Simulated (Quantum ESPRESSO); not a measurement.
# Grüneisen parameters and expansion of NaCl (Fm-3m), part 2 of 8

Aim: how the vibrations of NaCl shift with volume, and the expansion that follows.

Measurements to reproduce:
- volume expansion coefficient 121.2 1e-6/K near room temperature (given in “Descriptors for thermal expansion in solids”, 2017, arXiv:1701.03966)
- volume expansion coefficient 119.1 1e-6/K and heat capacity C_P per formula unit 50.54 J/mol/K near room temperature (given in “High-Throughput Prediction of Finite-Temperature Properties using the Quasi-Harmonic Approximation”, 2016, arXiv:1603.06924)

Quantum ESPRESSO 7.5; DFT PBEsol, scalar-relativistic, plane waves, GBRV ultrasoft pseudopotentials.

So far. Step 2 (A first coarse run): The start is under -0.75 GPa at this level and looks like an insulator or semiconductor on this mesh.

The database entry behind the starting cell differs from later determinations by our own check (an axis about 0.4 % short against later determinations), so it need not match the best structure at ambient conditions.

## 3. Relaxation

The vibrations must be taken about the equilibrium of this functional, not about the starting cell, so the structure is relaxed.

Contents of relax.in:

```
 &control
    calculation='vc-relax',
    prefix='x',
    outdir='./tmp',
    pseudo_dir='./pseudo',
    tprnfor=.true.,
    tstress=.true.,
    forc_conv_thr=2.0d-05,
    etot_conv_thr=1.0d-07,
    nstep=40,
 /
 &system
    ibrav=0,
    nat=2,
    ntyp=2,
    ecutwfc=34.0,
    ecutrho=204.0,
    occupations='fixed',
    nbnd=10,
 /
 &electrons
    conv_thr=1.0d-11,
    mixing_beta=0.7,
    electron_maxstep=100,
 /
 &ions
 /
 &cell
    press_conv_thr=0.1,
 /
ATOMIC_SPECIES
 Na     22.9898  Na.upf
 Cl     35.4500  Cl.upf
CELL_PARAMETERS angstrom
     0.000000000    2.810000000    2.810000000
     2.810000000    0.000000000    2.810000000
     2.810000000    2.810000000    0.000000000
ATOMIC_POSITIONS crystal
 Na     0.000000000   0.000000000   0.000000000
 Cl     0.500000000   0.500000000   0.500000000
K_POINTS automatic
 8 8 8 0 0 0
```

Started as:

```sh
OMP_NUM_THREADS=1 mpirun -n 8 pw.x -nk 8 -in relax.in > relax.out
```

Log:

```text
[banner, memory and clock lines left out]
Program PWSCF v.7.5

     Message from routine setup:
     using ibrav=0 with symmetry is DISCOURAGED, use correct ibrav instead

     G-vector sticks info

     bravais-lattice index     =            0
     lattice parameter (alat)  =       7.5097  a.u.
     unit-cell volume          =     299.4646 (a.u.)^3
     number of atoms/cell      =            2
     number of atomic types    =            2
     number of electrons       =        16.00
     number of Kohn-Sham states=           10
     kinetic-energy cutoff     =      34.0000  Ry
     charge density cutoff     =     204.0000  Ry
     scf convergence threshold =      1.0E-11
     mixing beta               =       0.7000
     number of iterations used =            8  plain     mixing
     energy convergence thresh.=      1.0E-07
     force convergence thresh. =      2.0E-05
     press convergence thresh. =      1.0E-01
     Exchange-correlation= SLA  PW   PSX  PSC
                           (   1   4  10   8   0   0   0)
     nstep                     =           40

     celldm(1)=   7.509658  celldm(2)=   0.000000  celldm(3)=   0.000000
     celldm(4)=   0.000000  celldm(5)=   0.000000  celldm(6)=   0.000000

     crystal axes: (cart. coord. in units of alat)
               a(1) = (   0.000000   0.707107   0.707107 )
               a(2) = (   0.707107   0.000000   0.707107 )
               a(3) = (   0.707107   0.707107   0.000000 )

     reciprocal axes: (cart. coord. in units 2 pi/alat)
               b(1) = ( -0.707107  0.707107  0.707107 )
               b(2) = (  0.707107 -0.707107  0.707107 )
               b(3) = (  0.707107  0.707107 -0.707107 )

     PseudoPot. # 1 for Na read from file:
     ./pseudo/Na.upf
     Pseudo is Ultrasoft, Zval =  9.0
     Using radial grid of  819 points,  5 beta functions with:
                l(1) =   0
                l(2) =   0
                l(3) =   1
                l(4) =   1
                l(5) =   2
     Q(r) pseudized with  8 coefficients,  rinner =    1.250   1.250   1.250
                                                       1.250   1.250

     PseudoPot. # 2 for Cl read from file:
     ./pseudo/Cl.upf
     Pseudo is Ultrasoft + core correction, Zval =  7.0
     Using radial grid of  909 points,  6 beta functions with:
                l(1) =   0
                l(2) =   0
                l(3) =   1
                l(4) =   1
                l(5) =   2
                l(6) =   2
     Q(r) pseudized with  8 coefficients,  rinner =    1.300   1.300   1.300
                                                       1.300   1.300

     atomic species   valence    mass     pseudopotential
     Na                9.00    22.98980     Na( 1.00)
     Cl                7.00    35.45000     Cl( 1.00)

     48 Sym. Ops., with inversion, found

   Cartesian axes

     site n.     atom                  positions (alat units)
         1        Na     tau(   1) = (   0.0000000   0.0000000   0.0000000  )
         2        Cl     tau(   2) = (   0.7071068   0.7071068   0.7071068  )

     number of k points=    29
                       cart. coord. in units 2pi/alat
        k(    1) = (   0.0000000   0.0000000   0.0000000), wk =   0.0039062
        k(    2) = (   0.0883883   0.0883883  -0.0883883), wk =   0.0312500
        k(    3) = (   0.1767767   0.1767767  -0.1767767), wk =   0.0312500
        k(    4) = (   0.2651650   0.2651650  -0.2651650), wk =   0.0312500
        k(    5) = (  -0.3535534  -0.3535534   0.3535534), wk =   0.0156250
        k(    6) = (   0.1767767   0.0000000   0.0000000), wk =   0.0234375
        k(    7) = (   0.2651650   0.0883883  -0.0883883), wk =   0.0937500
        k(    8) = (   0.3535534   0.1767767  -0.1767767), wk =   0.0937500
        k(    9) = (  -0.2651650  -0.4419417   0.4419417), wk =   0.0937500
        k(   10) = (  -0.1767767  -0.3535534   0.3535534), wk =   0.0937500
        k(   11) = (  -0.0883883  -0.2651650   0.2651650), wk =   0.0937500
        k(   12) = (   0.0000000  -0.1767767   0.1767767), wk =   0.0468750
        k(   13) = (   0.3535534   0.0000000   0.0000000), wk =   0.0234375
        k(   14) = (   0.4419417   0.0883883  -0.0883883), wk =   0.0937500
        k(   15) = (  -0.1767767  -0.5303301   0.5303301), wk =   0.0937500
        k(   16) = (  -0.0883883  -0.4419417   0.4419417), wk =   0.0937500
[...]
Dense  grid:    14649 G-vectors     FFT dimensions: (  36,  36,  36)

     Smooth grid:     7991 G-vectors     FFT dimensions: (  27,  27,  27)

     Initial potential from superposition of free atoms

     starting charge      15.9936, renormalised to      16.0000

     negative rho (up, down):  1.462E-02 0.000E+00
     Starting wfcs are    9 randomized atomic wfcs +    1 random wfcs

     per-process dynamical memory:    20.9 Mb

     Self-consistent Calculation

     iteration #  1     ecut=    34.00 Ry     beta= 0.70
     Davidson diagonalization with overlap
     ethr =  1.00E-02,  avg # of iterations =  5.0

     Threshold (ethr) on eigenvalues was too large:
     Diagonalizing with lowered threshold

     Davidson diagonalization with overlap
     ethr =  2.75E-04,  avg # of iterations =  2.7

     negative rho (up, down):  1.511E-02 0.000E+00

     total energy              =    -128.61894007 Ry
     estimated scf accuracy    <       0.04161840 Ry

     iteration #  2     ecut=    34.00 Ry     beta= 0.70
     Davidson diagonalization with overlap
     ethr =  2.60E-04,  avg # of iterations =  2.4

     negative rho (up, down):  1.459E-02 0.000E+00

     total energy              =    -128.63003161 Ry
     estimated scf accuracy    <       0.00890954 Ry

     iteration #  3     ecut=    34.00 Ry     beta= 0.70
     Davidson diagonalization with overlap
     ethr =  5.57E-05,  avg # of iterations =  3.1

     negative rho (up, down):  1.435E-02 0.000E+00

     total energy              =    -128.63174935 Ry
     estimated scf accuracy    <       0.00019188 Ry

     iteration #  4     ecut=    34.00 Ry     beta= 0.70
     Davidson diagonalization with overlap
     ethr =  1.20E-06,  avg # of iterations =  5.5

     negative rho (up, down):  1.439E-02 0.000E+00

     total energy              =    -128.63177445 Ry
     estimated scf accuracy    <       0.00001400 Ry

     iteration #  5     ecut=    34.00 Ry     beta= 0.70
     Davidson diagonalization with overlap
     ethr =  8.75E-08,  avg # of iterations =  2.0

     negative rho (up, down):  1.442E-02 0.000E+00

     total energy              =    -128.63177595 Ry
     estimated scf accuracy    <       0.00000114 Ry

[...]
Cartesian axes

     site n.     atom                  positions (alat units)
         1        Na     tau(   1) = (  -0.0000000  -0.0000000   0.0000000  )
         2        Cl     tau(   2) = (   0.7016907   0.7016907   0.7016907  )

     number of k points=    29
                       cart. coord. in units 2pi/alat
[...]
k(   22) = (   0.3562823   0.1781412  -0.0000000), wk =   0.0937500
        k(   23) = (  -0.2672118  -0.4453529   0.6234941), wk =   0.1875000
        k(   24) = (  -0.1781412  -0.3562823   0.5344235), wk =   0.0937500
        k(   25) = (  -0.1781412  -0.5344235   0.7125647), wk =   0.0937500
        k(   26) = (  -0.0890706  -0.4453529   0.6234941), wk =   0.1875000
        k(   27) = (   0.0000000  -0.3562823   0.5344235), wk =   0.0937500
        k(   28) = (  -0.7125647   0.1781412   0.0000000), wk =   0.0468750
        k(   29) = (  -0.7125647   0.3562823  -0.0000000), wk =   0.0234375

     Dense  grid:    14331 G-vectors     FFT dimensions: (  36,  36,  36)

     Smooth grid:     7799 G-vectors     FFT dimensions: (  27,  27,  27)

     Initial potential from superposition of free atoms

     starting charge      15.9936, renormalised to      16.0000

[...]
Starting wfcs are    9 randomized atomic wfcs +    1 random wfcs

     per-process dynamical memory:    28.1 Mb

     Self-consistent Calculation

[...]
total energy              =    -128.63167728 Ry
[...]
iteration #  4     ecut=    34.00 Ry     beta= 0.70
     Davidson diagonalization with overlap
     ethr =  1.07E-06,  avg # of iterations =  3.2

[...]
total energy              =    -128.63169580 Ry
     estimated scf accuracy    <       0.00000622 Ry

     iteration #  5     ecut=    34.00 Ry     beta= 0.70
     Davidson diagonalization with overlap
     ethr =  3.89E-08,  avg # of iterations =  2.0

[...]
total energy              =    -128.63169683 Ry
     estimated scf accuracy    <       0.00000039 Ry

     iteration #  6     ecut=    34.00 Ry     beta= 0.70
     Davidson diagonalization with overlap
     ethr =  2.45E-09,  avg # of iterations =  2.5

     negative rho (up, down):  1.452E-02 0.000E+00

     total energy              =    -128.63169699 Ry
     estimated scf accuracy    <       0.00000015 Ry

     iteration #  7     ecut=    34.00 Ry     beta= 0.70
     Davidson diagonalization with overlap
     ethr =  9.20E-10,  avg # of iterations =  2.0

     negative rho (up, down):  1.452E-02 0.000E+00

     total energy              =    -128.63169702 Ry
     estimated scf accuracy    <          6.1E-10 Ry

     iteration #  8     ecut=    34.00 Ry     beta= 0.70
     Davidson diagonalization with overlap
     ethr =  3.81E-12,  avg # of iterations =  5.4

     negative rho (up, down):  1.452E-02 0.000E+00

     total energy              =    -128.63169703 Ry
     estimated scf accuracy    <          4.3E-10 Ry

     iteration #  9     ecut=    34.00 Ry     beta= 0.70
     Davidson diagonalization with overlap
     ethr =  2.66E-12,  avg # of iterations =  2.0

     negative rho (up, down):  1.452E-02 0.000E+00

     total energy              =    -128.63169703 Ry
     estimated scf accuracy    <          1.6E-11 Ry

     iteration # 10     ecut=    34.00 Ry     beta= 0.70
     Davidson diagonalization with overlap
     ethr =  1.01E-13,  avg # of iterations =  2.3

     negative rho (up, down):  1.452E-02 0.000E+00

     total energy              =    -128.63169703 Ry
     estimated scf accuracy    <          1.2E-12 Ry

     iteration # 11     ecut=    34.00 Ry     beta= 0.70
     Davidson diagonalization with overlap
     ethr =  1.00E-13,  avg # of iterations =  1.0

     negative rho (up, down):  1.452E-02 0.000E+00

     End of self-consistent calculation

          k = 0.0000 0.0000 0.0000 (   941 PWs)   bands (ev):

[...]
k = 0.0891 0.0891-0.0891 (   959 PWs)   bands (ev):

[...]
k = 0.1781 0.1781-0.1781 (   962 PWs)   bands (ev):

[...]
k = 0.2672 0.2672-0.2672 (   984 PWs)   bands (ev):

[...]
k = 0.1781 0.0000 0.0000 (   970 PWs)   bands (ev):

[...]
k = 0.2672 0.0891-0.0891 (   968 PWs)   bands (ev):

[...]
k = 0.3563 0.1781-0.1781 (   988 PWs)   bands (ev):

[...]
k =-0.0891-0.2672 0.2672 (   972 PWs)   bands (ev):

[...]
k = 0.0000-0.1781 0.1781 (   963 PWs)   bands (ev):

[...]
k = 0.3563 0.0000 0.0000 (   982 PWs)   bands (ev):

[...]
k = 0.4454 0.0891-0.0891 (   987 PWs)   bands (ev):

[...]
k =-0.1781-0.5344 0.5344 (   977 PWs)   bands (ev):

[...]
k =-0.0891-0.4454 0.4454 (   979 PWs)   bands (ev):

[...]
k = 0.0000-0.3563 0.3563 (   983 PWs)   bands (ev):

[...]
k = 0.5344-0.0000 0.0000 (   990 PWs)   bands (ev):

[...]
k =-0.0891-0.6235 0.6235 (   981 PWs)   bands (ev):

[...]
k = 0.0000-0.5344 0.5344 (   977 PWs)   bands (ev):

[...]
k =-0.7126 0.0000 0.0000 (   982 PWs)   bands (ev):

[...]
k = 0.3563 0.1781-0.0000 (   978 PWs)   bands (ev):

   -47.3543 -19.4572 -19.4440 -19.4397 -11.2552  -0.1487   0.6910   0.9224
     8.6470  10.3697

          k =-0.2672-0.4454 0.6235 (   981 PWs)   bands (ev):

   -47.3541 -19.4633 -19.4464 -19.4412 -11.1533  -0.4601   0.4508   0.8058
     9.3104  10.7112

          k =-0.1781-0.3563 0.5344 (   972 PWs)   bands (ev):

   -47.3539 -19.4655 -19.4467 -19.4421 -11.1100  -0.5857   0.3655   0.7486
     9.4108  10.7452

          k =-0.1781-0.5344 0.7126 (   995 PWs)   bands (ev):

   -47.3540 -19.4604 -19.4478 -19.4453 -11.1312  -0.4180   0.4422   0.6226
     9.3828   9.7641

          k =-0.0891-0.4454 0.6235 (   981 PWs)   bands (ev):

   -47.3538 -19.4591 -19.4517 -19.4457 -11.0880  -0.3456   0.1082   0.5640
     9.7212  10.2933

          k = 0.0000-0.3563 0.5344 (   984 PWs)   bands (ev):

   -47.3539 -19.4597 -19.4525 -19.4438 -11.0974  -0.3046   0.0276   0.6581
    10.1395  10.4295

          k =-0.7126 0.1781 0.0000 (   986 PWs)   bands (ev):

   -47.3538 -19.4593 -19.4493 -19.4483 -11.0845  -0.4604   0.3460   0.4664
     9.2386   9.5437

          k =-0.7126 0.3563-0.0000 (   992 PWs)   bands (ev):

   -47.3538 -19.4543 -19.4543 -19.4497 -11.0746  -0.0905  -0.0905   0.3818
    10.0463  10.7815

     highest occupied, lowest unoccupied level (ev):     1.1984    6.2565

!    total energy              =    -128.63169703 Ry
     estimated scf accuracy    <          7.9E-15 Ry

     The total energy is the sum of the following terms:
     one-electron contribution =     -80.33767429 Ry
     hartree contribution      =      44.84764769 Ry
     xc contribution           =     -23.55780625 Ry
     ewald contribution        =     -69.58386418 Ry

     convergence has been achieved in  11 iterations

     negative rho (up, down):  1.452E-02 0.000E+00

     Forces acting on atoms (cartesian axes, Ry/au):

     atom    1 type  1   force =     0.00000000    0.00000000    0.00000000
     atom    2 type  2   force =    -0.00000000   -0.00000000    0.00000000

     Total force =     0.000000     Total SCF correction =     0.000000

     Computing stress (Cartesian axis) and pressure

     negative rho (up, down):  1.452E-02 0.000E+00
          total   stress  (Ry/bohr**3)                   (kbar)     P=       -1.60
  -0.00001085  -0.00000000  -0.00000000           -1.60       -0.00       -0.00
  -0.00000000  -0.00001085   0.00000000           -0.00       -1.60        0.00
  -0.00000000   0.00000000  -0.00001085           -0.00        0.00       -1.60

     XML data file, charge density, pseudopotentials, collected wavefunctions
```

The job ended after 5.8 s (8 MPI ranks of Intel Xeon 6975P-C (Granite Rapids), shared host).

Relaxation path:

```csv
step,energy less that of the first step (eV),largest force (eV/Å),volume (Å³)
1,0.0000,0.0000,44.38
2,-0.0007,0.0000,44.20
3,-0.0016,0.0000,43.95
4,-0.0023,0.0000,43.56
5,-0.0024,0.0000,43.36
6,-0.0024,0.0000,43.36
7,0.0011,0.0000,43.36
```

```csv
"conventional cell, symmetrised",before,after,change
a (Å),5.620,5.577,-0.8 %
b (Å),5.620,5.577,-0.8 %
c (Å),5.620,5.577,-0.8 %
volume (Å³/atom),22.19,21.68,-2.3 %
```

Final coordinates:

```
CELL_PARAMETERS angstrom
0.00000 2.78848 2.78848
2.78848 0.00000 2.78848
2.78848 2.78848 0.00000
ATOMIC_POSITIONS crystal
Na 0.00000 0.00000 0.00000
Cl 0.50000 0.50000 0.50000
```

Numbers from this step:

```
volume per atom   : 21.68 Å³
pressure          : -0.16 GPa
gap on the k-mesh : 5.058 eV
```

After the last step pw.x solved the final cell once more on a basis chosen for it, which moves the energy without moving the atoms.

(Continued in part 3 of 8.)

[Logs are printed without paths, hosts, clocks, repeated set-up lines and the standing remarks that a program may print on its own settings, such as how far it seeks lower states.]

[Hosts, paths, dates, database ids (printed as entryN), source tags and the programs' standing remarks are cut or masked in the printed files.]

[A step with changed settings may run another functional than the one named; its input shows which.]

[Of the runs on displaced cells, only some may be shown.]
